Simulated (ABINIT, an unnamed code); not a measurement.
# NaCoO2 (R-3m): G0W0 with ABINIT, start to end, part 3 of 3

How does a plane-wave GW calculation on NaCoO2 (R-3m) run from the first input to the gap?

ABINIT 10.8.3; PBEsol and many-body steps on it, plane waves. Known limits of the many-body steps: not at the basis limit; no spin polarisation; d states lean on the start; coarse k mesh.

So far. Step 4 (Empty states on the mesh, 4×4×4 mesh, 41 bands): On this mesh the gap is 0.786 eV. Step 5 (Screening, 4×4×4 mesh, 37 bands, screening to 98 eV): Local fields lower ε∞ by 7 %.

### Step 6. Self-energy, 4×4×4 mesh, 37 bands, screening to 98 eV

The self-energy is evaluated for the states that the input lists, and the levels follow from it, in one-shot runs by the linearised quasiparticle equation.

This step: G0W0 on PBEsol, plane waves, norm-conserving pseudopotentials.

run.abi

```
acell 3*1.0 Angstrom
rprim 
  1.440684582185 0.831779631315 5.146655142004
  -1.440684582185 0.831779631315 5.146655142004
  0.000000000000 -1.663559262711 5.146655141991
ntypat 3
znucl 11 27 8
natom 4
typat 1 2 3 3
xred 
  0.000000000000 0.000000000000 0.000000000000
  0.500000000000 0.500000000000 0.500000000000
  0.230592940000 0.230592940000 0.230592940000
  0.769407060000 0.769407060000 0.769407060000
pp_dirpath "pseudos"
pseudos "Na.upf, Co.upf, O.upf"
ecut 42
ngkpt 4 4 4
nshiftk 1
shiftk 0 0 0
kptopt 1
chksymbreak 0
istwfk *1
occopt 1
irdwfk 1
optdriver 4
nband 37
gwcalctyp 0
ecutsigx 42
symsigma 1
nkptgw 2
kptgw 
  0.5000000000 0.2500000000 0.2500000000
  0.0000000000 0.0000000000 0.0000000000
bdgw 
  18 21
  17 21
ecuteps 3.6
irdscr 1
ppmodel 1
indata_prefix "in"
outdata_prefix "out"
tmpdata_prefix "tmp"
```

Run with:

```sh
OMP_NUM_THREADS=1 mpirun -n 4 abinit run.abi > log
```

Numbers of over 12 decimals in the logs are rounded to 6 here.

Log:

```text
.Version 10.8.3 of ABINIT. v10.8.2 released Aug 2026.

 Symmetries : space group R-3 m (#166); Bravais hR (rhombohedral)
[... echo of the input left out ...]
== DATASET  1 ==================================================================
-   mpi_nproc: 4, omp_nthreads: 1 (-1 if OMP is not activated)

--- !DatasetInfo
iteration_state: {dtset: 1, }
dimensions: {natom: 4, nkpt: 13, mband: 37, nsppol: 1, nspinor: 1, nspden: 1, mpw: 3268, }
cutoff_energies: {ecut:  42.0, pawecutdg:  -1.0, }
electrons: {nelect:   3.80000000E+01, charge:   0.00000000E+00, occopt:   1.00000000E+00, tsmear:   1.00000000E-02, }

 SIGMA: Calculation of the GW corrections

 Based on a program developped by R.W. Godby, V. Olevano, G. Onida, and L. Reining.
 Incorporated in ABINIT by V. Olevano, G.-M. Rignanese, and M. Torrent.
.Using double precision arithmetic ; gwpc =  8

[... cell and pseudopotentials left out ...]
--------------------------------------------------------------------------------

 ==== K-mesh for the wavefunctions ====
 Number of points in the irreducible wedge :    13
[... list of points left out ...]
 Together with 12 symmetry operations and time-reversal symmetry
 yields    64 points in the full Brillouin Zone.

 ==== Q-mesh for screening function ====
 Number of points in the irreducible wedge :    13
[... list of points left out ...]
 Together with 12 symmetry operations and time-reversal symmetry
 yields    64 points in the full Brillouin Zone.

 vcoul_init : cutoff-mode = AUXILIARY_FUNCTION
 q-points for optical limit:   1
     1)      0.000010    0.000020    0.000030
 setmesh: FFT mesh size selected  =    60x   60x   60
          total number of points  =       216000

 Number of electrons calculated from density =   38.0000; Expected =   38.0000
 average of density, n =  0.152172
 r_s =    1.1620
 omega_plasma =   37.6290 [eV]

 === KS Band Gaps ===
  >>>> For spin  1
   Minimum direct gap =   0.7864 [eV], located at k-point      :   0.5000  0.2500  0.2500
   Fundamental gap    =   0.7864 [eV], Top of valence bands at :   0.5000  0.2500  0.2500
                                       Bottom of conduction at :   0.5000  0.2500  0.2500
 SIGMA fundamental parameters:
 PLASMON POLE MODEL  1
 number of plane-waves for SigmaX                 3179
 number of plane-waves for SigmaC and W             87
 number of plane-waves for wavefunctions          3179
 number of bands                                    37
 number of independent spin polarizations            1
 number of spinorial components                      1
 number of k-points in IBZ                          13
 number of q-points in IBZ                          13
 number of symmetry operations                      12
 number of k-points in BZ                           64
 number of q-points in BZ                           64
 number of frequencies for dSigma/dE                 9
 frequency step for dSigma/dE [eV]                0.25
 number of omega for Sigma on real axis              0
 max omega for Sigma on real axis  [eV]           0.00
 zcut for avoiding poles [eV]                     0.10

 EPSILON^-1 parameters (SCR file):
 dimension of the eps^-1 matrix on file             87
 dimension of the eps^-1 matrix used                87
 number of plane-waves for wavefunctions          3179
 number of bands                                    37
 number of q-points in IBZ                          13
 number of frequencies                               2
 number of real frequencies                          1
 number of imag frequencies                          1

 matrix elements of self-energy operator (all in [eV])

 Perturbative Calculation

--- !SelfEnergy_ee
iteration_state: {dtset: 1, }
kpoint     : [   0.500,    0.250,    0.250, ]
spin       : 1
KS_gap     :    0.786
QP_gap     :    1.824
Delta_QP_KS:    1.037
data: !SigmaeeData |
     Band     E0 <VxcDFT>   SigX SigC(E0)      Z dSigC/dE  Sig(E)    E-E0       E
       18   6.300 -28.470 -36.162   8.398   0.697  -0.434 -27.978   0.492   6.793
       19   6.741 -28.432 -35.734   8.014   0.704  -0.420 -27.930   0.502   7.243
       20   7.528 -26.524 -20.410  -3.991   0.725  -0.379 -24.985   1.539   9.067
       21   8.401 -27.248 -20.860  -4.067   0.711  -0.407 -25.599   1.649  10.049

--- !SelfEnergy_ee
iteration_state: {dtset: 1, }
kpoint     : [   0.000,    0.000,    0.000, ]
spin       : 1
KS_gap     :    2.045
QP_gap     :    3.205
Delta_QP_KS:    1.160
data: !SigmaeeData |
     Band     E0 <VxcDFT>   SigX SigC(E0)      Z dSigC/dE  Sig(E)    E-E0       E
       17   5.588 -28.629 -36.042   8.248   0.680  -0.470 -28.061   0.568   6.155
       18   5.588 -28.629 -36.042   8.248   0.680  -0.470 -28.061   0.568   6.155
       19   6.561 -27.831 -35.332   8.150   0.701  -0.426 -27.376   0.455   7.016
       20   8.605 -27.282 -21.540  -3.483   0.715  -0.398 -25.666   1.616  10.221
       21   8.605 -27.282 -21.540  -3.483   0.715  -0.398 -25.666   1.616  10.221

== END DATASET(S) ==============================================================
================================================================================

 -outvars: echo values of variables after computation  --------
           etotal      0.0000000000E+00
            nband          37
             nkpt          13
          spgroup         166
 [... the other variables as echoed above ...]

 Calculation completed.
```

Numbers from this step:

```yaml
g0w0_gap_on_the_points_computed: 1.824 eV
starting_gap_on_the_mesh: 0.7864 eV
k_of_the_valence_top: 0.5, 0.25, 0.25
k_of_the_conduction_bottom: 0.5, 0.25, 0.25
z_at_the_valence_top: 0.704
z_at_the_conduction_bottom: 0.725
least_direct_g0w0_gap_on_the_computed_points: 1.824 eV
```

The gap on the mesh goes from 0.79 eV to 1.82 eV, a correction of +1.04 eV.

Limits: finite bands, cutoff and mesh; no spin polarisation; d states lean on the start; coarse k mesh. v1 is the top filled band, c1 the lowest empty one. The levels before and after the correction (eV, zero at the valence-band top of each column):

```
           conduction bottom  valence top
Kohn-Sham               0.79         0.00
     G0W0               1.82         0.00
```

|  | level | energy (eV) |
| --- | --- | --- |
| Kohn-Sham | (0.5 0.25 0.25) v2 | -0.441 |
| Kohn-Sham | (0.5 0.25 0.25) v1 | 0.000 |
| Kohn-Sham | (0.5 0.25 0.25) c1 | 0.786 |
| Kohn-Sham | (0.5 0.25 0.25) c2 | 1.659 |
| G0W0 | (0.5 0.25 0.25) v2 | -0.450 |
| G0W0 | (0.5 0.25 0.25) v1 | 0.000 |
| G0W0 | (0.5 0.25 0.25) c1 | 1.824 |
| G0W0 | (0.5 0.25 0.25) c2 | 2.806 |

### Step 8. Summary of results

```yaml
pbesol_gap: 0.77 eV, indirect (only 19 meV under the direct gap)
g0w0_gap_on_the_mesh: 1.82 eV
gw_settings: 4×4×4 mesh, 37 bands, screening to 98 eV, Godby-Needs plasmon pole
known_limits: not at the basis limit; no spin polarisation; d states lean on the start; coarse k mesh
```

**Reading.** G0W0 moves the gap on the mesh from 0.79 eV to 1.82 eV (+1.04 eV), with Z of 0.70 and 0.72 at the edges. Local fields lower the RPA ε∞ on this mesh from 11.10 to 10.32. Only 2 of the mesh's irreducible points were corrected, so a valley elsewhere could overtake. The dearest step here is «ground state». Bands and cutoff are finite, so the gap is not at the basis limit. The miss can reach some tenths of an eV and take either sign; the mesh is an error of its own. In the G0W0 run levels were corrected at 2 k points alone, so a gap called «on the mesh» is the least over those, and an edge elsewhere would be missed. The 4×4×4 mesh is coarse for this cell, which bears on the long-range parts of exchange and screening. The runs have no spin polarisation. For a closed low-spin shell that is the natural state; where a d or f shell is open it is a constraint, and the gap is then not the crystal's own. With d states at the gap, one-shot GW leans hard on its start.

[Paths, hosts, dates, memory and timing lines, banners, echoed tables and standing remarks are left out of the program output.]

[Logs are printed without paths, hosts, clocks, repeated set-up lines and the standing remarks that a program may print on its own settings, such as how far it seeks lower states.]

[Runs of the session that timed out or met a known fault of the program may be left out.]

[Hosts, paths, dates, database ids (printed as entryN), source tags and the programs' standing remarks are cut or masked in the printed files.]

[G0W0 gaps are taken among the corrected bands and points alone; a level outside them can change the order at an edge.]

[Where the unnamed code stands beside ABINIT at settings called matched, ABINIT's density can come from a denser mesh and the files from another edition; pairs whose starting gaps differed by over 0.03 eV were left out, so agreement reads better than it is.]
